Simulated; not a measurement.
# CeSi2Rh3: which magnetic order is lowest

Does CeSi2Rh3 prefer parallel or opposed moments?

Method: PBE with U = 6 eV on Ce f; plane-wave spin-polarised DFT, collinear, default PAW files, self-consistent single point.

In doubt: a part-filled 4f shell, where there is one, can sit in one of many states, so energies may not be the lowest and differences between runs may mislead.

## 1. The structure

The structure is orthorhombic, space group Imma (No. 74). Conventional cell: a = 7.125 Å, b = 9.734 Å, c = 5.603 Å, α = 90.00°, β = 90.00°, γ = 90.00°. Ce has 6 Rh at 3.11 to 3.13 Å and 6 Si at 3.20 to 3.33 Å nearest. Nearest to Si lie 6 Rh at 2.41 to 2.46 Å and 2 Si at 2.67 to 3.35 Å and 3 Ce at 3.20 to 3.33 Å. Nearest to Rh lie 4 Si at 2.46 Å and 4 Rh at 2.82 Å and 2 Ce at 3.13 Å. Nearest to Rh lie 4 Si at 2.41 to 2.43 Å and 5 Rh at 2.82 to 3.07 Å and 2 Ce at 3.11 Å. Farther neighbours are not listed.

## 2. Start 1: ferro ++

A self-consistent run from these starting moments shows which magnetic state they lead to.

All moments start parallel, the simplest order.

The input, input.yaml:

```yaml
crystal:
  lattice:
    - [-3.5623233396, 4.8669887973, 2.8014989227]
    - [3.5623233396, -4.8669887973, 2.8014989227]
    - [3.5623233396, 4.8669887973, -2.8014989227]
  atoms:
    - { symbol: Ce, position: [0.04047209, 0.29047209, 0.75], spin: 1.0 }
    - { symbol: Ce, position: [0.95952791, 0.70952791, 0.25], spin: 1.0 }
    - { symbol: Si, position: [0.72634965, 0.80421435, 0.9221353] }
    - { symbol: Si, position: [0.27365035, 0.19578565, 0.0778647] }
    - { symbol: Si, position: [0.38207904, 0.80421435, 0.5778647] }
    - { symbol: Si, position: [0.61792096, 0.19578565, 0.4221353] }
    - { symbol: Rh, position: [0.5, 0.0, 0.0] }
    - { symbol: Rh, position: [0.5, 0.5, 0.5] }
    - { symbol: Rh, position: [0.0, 0.2847681, 0.2847681] }
    - { symbol: Rh, position: [0.0, 0.7152319, 0.7152319] }
    - { symbol: Rh, position: [0.5, 0.7152319, 0.2152319] }
    - { symbol: Rh, position: [0.5, 0.2847681, 0.7847681] }
magnetization:
  spin_polarized: true
kpoints:
  mp_grid: { grid: [8, 8, 8] }
hamiltonian:
  xc: pbe
  hubbard: { sites: [{ species: Ce, l: f, u_eff: 6.0 }] }
scf:
  occupations: { method: fermi_dirac, width: 0.15 }
checkpoint:
  write: ground.run
  compress: false
  write_wavefunctions: false
  write_every: 100000
```

Command:

```console
> dft run input.yaml --threads 8 --pin off --max-ram 15360MiB --backend cpu --events-out ev --progress --plain --runs-dir out
```

Numbers of over 12 decimals in the logs are rounded to 6 here.

The log of the run:

```text
Ce: projections on atomic orbitals take those of the free atom [Kr 4d10] 4f1 5s2 5p6 5d1 6s2, of charge +0.00 (hamiltonian.pseudopotentials.projection_atoms); the dataset's partial waves leave at most 1.4e-5 of an orbital's norm unspanned inside its sphere
Si: projections on atomic orbitals take those of the free atom [Ne] 3s2 3p2, of charge +0.00 (hamiltonian.pseudopotentials.projection_atoms); the dataset's partial waves leave at most 6.1e-8 of an orbital's norm unspanned inside its sphere
Rh: projections on atomic orbitals take those of the free atom [Ar 3d10] 4s2 4p6 4d8 5s1, of charge +0.00 (hamiltonian.pseudopotentials.projection_atoms); the dataset's partial waves leave at most 8.9e-6 of an orbital's norm unspanned inside its sphere
band count auto-derived: 90 (N_el = 142.0; filled up to band 71; 87 by the electrons, moments and atoms)
Engine: dft, aarch64-unknown-linux-gnu
Pseudopotentials: kind: paw
Pseudopotential: Ce, paw, valence charge 12, recommended cutoff 420 eV (normal), Ce.paw
Pseudopotential: Si, paw, valence charge 4, recommended cutoff 420 eV (normal), Si.paw
Pseudopotential: Rh, paw, valence charge 17, recommended cutoff 420 eV (normal), Rh.paw
Functional definition: PBE
  parameter kappa = 0.804
  parameter beta = 0.066725
  exchange = pbe_x(kappa = kappa, mu = beta*pi^2/3)
  correlation = pbe_c(beta = beta)
Crystal: 12 atoms, lattice volume = 194.287 Å³
Basis set: ecut = 420 eV, 3811 PW (Γ)
Bands: 101, of which v1, the nominal top of the filled ones, is band 71 counted from 1 (70 counted from 0)
Symmetry: 8 space group operations
Space group: Imma (ITA 74), of the structure as read, at distance tolerance 5.8e-5 Å
Magnetic group: BNS 74.554 (UNI 652), of the structure as read, at distance tolerance 5.8e-5 Å
k-points: 95 of 512
Non-local potential: Ce, projectors of the file, l = 0: 3, l = 1: 2, l = 2: 2, l = 3: 3
Non-local potential: Si, projectors of the file, l = 0: 2, l = 1: 2, l = 2: 2
Non-local potential: Rh, projectors of the file, l = 0: 3, l = 1: 2, l = 2: 2, l = 3: 1
PAW form: soft (Blöchl's): semilocal exchange-correlation on the pseudo side does not see the compensation charge
PAW one-centre angular grid: Ce, 590 points (default); XC on 64 Gauss nodes
PAW one-centre angular grid: Si, 110 points (default); XC on 64 Gauss nodes
PAW one-centre angular grid: Rh, 590 points (default); XC on 64 Gauss nodes
Initial density: superposition of atomic densities (chi_scale 0.1, normalization cell, long waves kept (reshape's long-wave potential 0.00 eV rms))
Initial wavefunctions: pseudopotential atomic-orbital guess
Functional: x = pbe(κ = 0.804, μ = 0.219515), c = pbe(β = 0.066725)
SCF iter   1: F=—  HF=-54135.871172 eV  |F-HF|=—  |Δ(HF+E_count)|=         —  Δρ=1.05e-1 (↑8.80e-2 ↓1.05e-1)  dr2=9.51e1  dr2_m=1.07e0  M=2.011 μB ∫|m|=2.155 μB  β_m=0.30  ethr=3.10e-3  ⟨swp⟩=5.2  Hψ=72097  notcnv=0  defer=83
preconditioner: auto → Kerker (q_TF=auto, 2.589 Å⁻¹)  [metal: Δε(μ)=0.003 eV  Ē_g=8.493 eV  σ=0.150 eV  W_gap=0.01  n_scr=60 (ndim 8)  ℏωp=25.3 eV  f_vac=0.001  D(μ)=7.99/eV (n_scr^D=64)]
spin=Collinear: Kerker preconditioning applied to the charge; magnetization (m = ρ↑ − ρ↓) channel mixes plain (no charge-response kernel on spin).
SCF iter   2: F=—  HF=-54123.404062 eV  |F-HF|=—  |Δ(HF+E_count)|=    1.25e1  Δρ=4.94e-2 (↑2.77e-2 ↓4.94e-2)  dr2=5.98e0  dr2_m=5.45e-1  M=2.035 μB ∫|m|=2.102 μB  β_m=0.35  ethr=3.10e-3  ⟨swp⟩=2.0  Hψ=38775  notcnv=0
SCF iter   3: F=—  HF=-54122.530929 eV  |F-HF|=—  |Δ(HF+E_count)|=   8.73e-1  Δρ=2.79e-2 (↑1.36e-2 ↓2.79e-2)  dr2=9.18e-1  dr2_m=2.01e-1  M=2.028 μB ∫|m|=2.088 μB  β_m=0.64  ethr=3.10e-3  ⟨swp⟩=3.1  Hψ=33850  notcnv=0
SCF iter   4: F=—  HF=-54122.553400 eV  |F-HF|=—  |Δ(HF+E_count)|=   2.25e-2  Δρ=6.77e-3 (↑6.64e-3 ↓6.77e-3)  dr2=4.74e-1  dr2_m=2.37e-3  M=2.025 μB ∫|m|=2.080 μB  β_m=0.55  ethr=6.47e-4  ⟨swp⟩=2.9  Hψ=42728  notcnv=0
SCF iter   5: F=—  HF=-54122.488947 eV  |F-HF|=—  |Δ(HF+E_count)|=   6.45e-2  Δρ=2.17e-3 (↑2.17e-3 ↓1.93e-3)  dr2=4.09e-2  dr2_m=1.33e-4  M=2.029 μB ∫|m|=2.092 μB  β_m=0.65  ethr=3.34e-4  ⟨swp⟩=1.8  Hψ=23844  notcnv=0
SCF iter   6: F=—  HF=-54122.503130 eV  |F-HF|=—  |Δ(HF+E_count)|=   1.42e-2  Δρ=1.13e-3 (↑1.13e-3 ↓1.01e-3)  dr2=7.93e-3  dr2_m=7.33e-5  M=2.038 μB ∫|m|=2.124 μB  β_m=0.82  ethr=2.88e-5  ⟨swp⟩=1.9  Hψ=27187  notcnv=0
SCF iter   7: F=—  HF=-54122.506028 eV  |F-HF|=—  |Δ(HF+E_count)|=   2.90e-3  Δρ=2.71e-4 (↑2.65e-4 ↓2.71e-4)  dr2=2.90e-4  dr2_m=8.67e-6  M=2.045 μB ∫|m|=2.153 μB  β_m=0.91  ethr=5.59e-6  ⟨swp⟩=2.0  Hψ=34282  notcnv=0
SCF iter   8: F=—  HF=-54122.506541 eV  |F-HF|=—  |Δ(HF+E_count)|=   5.13e-4  Δρ=1.31e-4 (↑1.31e-4 ↓6.51e-5)  dr2=5.60e-5  dr2_m=1.00e-5  M=2.046 μB ∫|m|=2.162 μB  β_m=0.90  ethr=2.04e-7  ⟨swp⟩=2.2  Hψ=31492  notcnv=0
Symmetry: 4 space group operations
k-points: 95 of 512 (time reversal used)
Initial density: handed on by an earlier stage of this run
SCF iter   1: F=—  HF=-54122.561842 eV  |F-HF|=—  |Δ(HF+E_count)|=         —  Δρ=1.35e-2 (↑1.35e-2 ↓5.82e-4)  dr2=7.13e-2  dr2_m=8.77e-2  M=2.050 μB ∫|m|=2.198 μB  ethr=7.04e-7  ⟨swp⟩=8.2  Hψ=111416  notcnv=0  defer=210
iteration 1: the SCF starts in the orbital order of the open f shells that the search before it chose, by its bands or by converging an SCF in each of two, with that order's moments; the next order that was found lies 0.5 meV higher
preconditioner: auto → Kerker (q_TF=auto, 2.589 Å⁻¹)  [metal: Δε(μ)=0.008 eV  Ē_g=8.457 eV  σ=0.150 eV  W_gap=0.01  n_scr=60 (ndim 8)  ℏωp=25.3 eV  f_vac=0.001  D(μ)=3.10/eV (n_scr^D=14)]
spin=Collinear: Kerker preconditioning applied to the charge; magnetization (m = ρ↑ − ρ↓) channel mixes plain (no charge-response kernel on spin).
SCF iter   2: F=—  HF=-54122.574496 eV  |F-HF|=—  |Δ(HF+E_count)|=   1.27e-2  Δρ=1.00e-3 (↑6.46e-4 ↓1.00e-3)  dr2=6.58e-3  dr2_m=3.14e-4  M=2.050 μB ∫|m|=2.226 μB  β_m=0.30  ethr=7.04e-7  ⟨swp⟩=4.5  Hψ=50743  notcnv=0
[...]
SCF iter   5: F=—  HF=-54122.574156 eV  |F-HF|=—  |Δ(HF+E_count)|=         —  Δρ=1.16e-4 (↑1.16e-4 ↓1.06e-4)  dr2=1.19e-4  dr2_m=3.89e-6  M=2.054 μB ∫|m|=2.238 μB  β_m=0.63  ethr=2.09e-7  ⟨swp⟩=2.0  Hψ=28352  notcnv=0
Mixer restart at iter 5: flushing history
SCF iter   6: F=—  HF=-54122.574164 eV  |F-HF|=—  |Δ(HF+E_count)|=   8.58e-6  Δρ=9.35e-5 (↑9.35e-5 ↓7.68e-5)  dr2=7.82e-5  dr2_m=1.84e-6  M=2.054 μB ∫|m|=2.239 μB  β_m=0.66  ethr=8.40e-8  ⟨swp⟩=2.0  Hψ=28863  notcnv=0
SCF iter   7: F=—  HF=-54122.574165 eV  |F-HF|=—  |Δ(HF+E_count)|=   1.17e-6  Δρ=6.10e-5 (↑6.10e-5 ↓5.16e-5)  dr2=3.08e-5  dr2_m=9.50e-7  M=2.054 μB ∫|m|=2.240 μB  β_m=0.57  ethr=5.51e-8  ⟨swp⟩=2.1  Hψ=26049  notcnv=0
SCF iter   8: F=—  HF=-54122.574168 eV  |F-HF|=—  |Δ(HF+E_count)|=   2.86e-6  Δρ=1.69e-5 (↑1.69e-5 ↓1.44e-5)  dr2=1.92e-6  dr2_m=1.03e-7  M=2.054 μB ∫|m|=2.241 μB  β_m=0.61  ethr=2.17e-8  ⟨swp⟩=2.2  Hψ=29331  notcnv=0
SCF iter   9: F=—  HF=-54122.574169 eV  |F-HF|=—  |Δ(HF+E_count)|=         —  Δρ=6.10e-6 (↑3.54e-6 ↓6.10e-6)  dr2=1.98e-7  dr2_m=1.73e-8  M=2.055 μB ∫|m|=2.241 μB  β_m=0.61  ethr=1.35e-9  ⟨swp⟩=2.0  Hψ=30064  notcnv=0
Mixer restart at iter 9: flushing history
SCF iter  10: F=—  HF=-54122.574169 eV  |F-HF|=—  |Δ(HF+E_count)|=         —  Δρ=3.54e-6 (↑2.05e-6 ↓3.54e-6)  dr2=7.05e-8  dr2_m=5.08e-9  M=2.054 μB ∫|m|=2.241 μB  β_m=0.61  ethr=1.39e-10  ⟨swp⟩=1.6  Hψ=21655  notcnv=0
Mixer restart at iter 10: flushing history
SCF iter  11: F=-54122.574169 eV  HF=-54122.574169 eV  |F-HF|=1.11e-8  |Δ(HF+E_count)|=   9.84e-9  Δρ=2.00e-6 (↑1.31e-6 ↓2.00e-6)  dr2=2.96e-8  dr2_m=1.67e-9  M=2.054 μB ∫|m|=2.241 μB  ethr=4.96e-11  ⟨swp⟩=2.0  Hψ=46959  notcnv=0
SCF 1 converged in 11 iterations: F = -54122.574169 eV  dr2 = 2.96e-8
  greatest PAW one-centre occupation: 1.000 electrons in one spin orbital (limit 2), on the Rh atom at site 11 (counted from 0), in its partial waves of l = 0
SCF converged after 19 iterations (8 of them in the search for the orbital order of the open f shells)
Magnetization: 2.0545 μB (72.0272 up, 69.9728 down)
Absolute magnetization: 2.2066 μB (∫|ρ↑−ρ↓|, with the PAW one-centre terms)
Spin contamination: 0.1972 ħ² per cell (⟨S²⟩ above its minimum at these occupations)
Per-site moments (μB) at R_I (Å): [(0.996978, 1.281515), (0.996978, 1.281515), (-0.00133962, 0.996108), (-0.00133962, 0.996108), (-0.00133962, 0.996108), (-0.00133962, 0.996108), (-0.00942249, 1.016485), (-0.00942249, 1.016485), (-0.00820109, 0.996108), (-0.00689468, 0.996108), (-0.00820109, 0.996108), (-0.00689468, 0.996108)]
Free energy (F): -54122.574169 eV
Harris-Foulkes:  -54122.574169 eV  (|F-HF|=1.11e-8)
Internal energy: -54122.331798 eV  (E = F + TS)
E sigma→0 (E₀):  -54122.452984 eV
Entropy (-TS):   -0.242370 eV (-20.198 meV/atom)
Fermi energy:    17.105095 eV
--- Per-component energies (eV) ---
  E_band       = -821.582565
  E_kinetic    = 4371.430954
  E_local      = -14131.579836  (includes V_loc(G=0)·N_el)
  E_nonlocal   = 2151.573534
  E_hartree    = 5367.545339
  E_xc         = -2010.842662
  E_vxc        = -2370.446784  (∫ρ·V_xc dr)
  E_hubbard    = 0.606681  (on-site DFT+U / exact-exchange correction)
  E_vhub       = -5.296563  (the Hubbard potential's part of the band-sum identity)
  E_paw        = -34535.182011  (= ΣΔE_a)
  E_vpaw       = -1572.363711  (= ΣTr[D̂ρ^β])
  E_aug_tail   = 0.005387  (compensation charges beyond the density's cutoff)
  E_ewald      = -15335.889185
  E_smearing   = -0.242370  (= −TS)
  E_closure    = -0.000000  (closes the sum)
  Σ components = -54122.574169   (vs F -54122.574169, Δ=0.00e0)
--- Band table (eV; the first three rows and the last of 190) ---
  k-point 0 ↑: bands = [... 67 lower, 15.7991, 15.8559, 15.9000, 16.2929, 16.9880, 17.1700, 17.9653, 18.0414, ... 26 higher]
  k-point 1 ↑: bands = [... 67 lower, 15.8452, 15.9230, 16.1282, 16.3480, 16.8213, 17.3971, 17.9168, 18.0309, ... 26 higher]
  k-point 2 ↑: bands = [... 67 lower, 15.7745, 16.0090, 16.3555, 16.5374, 16.8166, 17.6911, 17.8185, 17.9152, ... 26 higher]
  k-point 94 ↓: bands = [... 67 lower, 15.7812, 15.9829, 16.4567, 16.5724, 17.2200, 17.6988, 17.7180, 17.7319, ... 26 higher]
Occupation matrices written to <dir>
```

It took 4.1 min on 8 threads of Arm Neoverse V1, shared host; peak memory 3.8 GiB; 31 min of CPU time.

Reading the cycles: dr2 is the Hartree energy of the density residual (eV), the measure of convergence; HF is the Harris–Foulkes estimate of the energy, which meets the free energy F at convergence.

Site moment by atom:

```
atom  site moment (μB)
 Ce1             0.997
 Ce2             0.997
 Si3            -0.001
 Si4            -0.001
 Si5            -0.001
 Si6            -0.001
 Rh7            -0.009
 Rh8            -0.009
 Rh9            -0.008
Rh10            -0.007
Rh11            -0.008
Rh12            -0.007
```

The run ends ferromagnetic, with moments up to 0.997 μB.

[end of part 1 of 2]

[Logs and program files are shortened in this print: banners, set-up blocks, solver, clock and traceback lines can be left out without a mark of their own.]

[Logs are printed without paths, hosts, clocks, repeated set-up lines and the standing remarks that a program may print on its own settings, such as how far it seeks lower states.]

[Hosts, paths, dates, database ids (printed as entryN), source tags and the programs' standing remarks are cut or masked in the printed files.]

[Where a cell is said to come from a database of computed structures, the database is the Materials Project.]
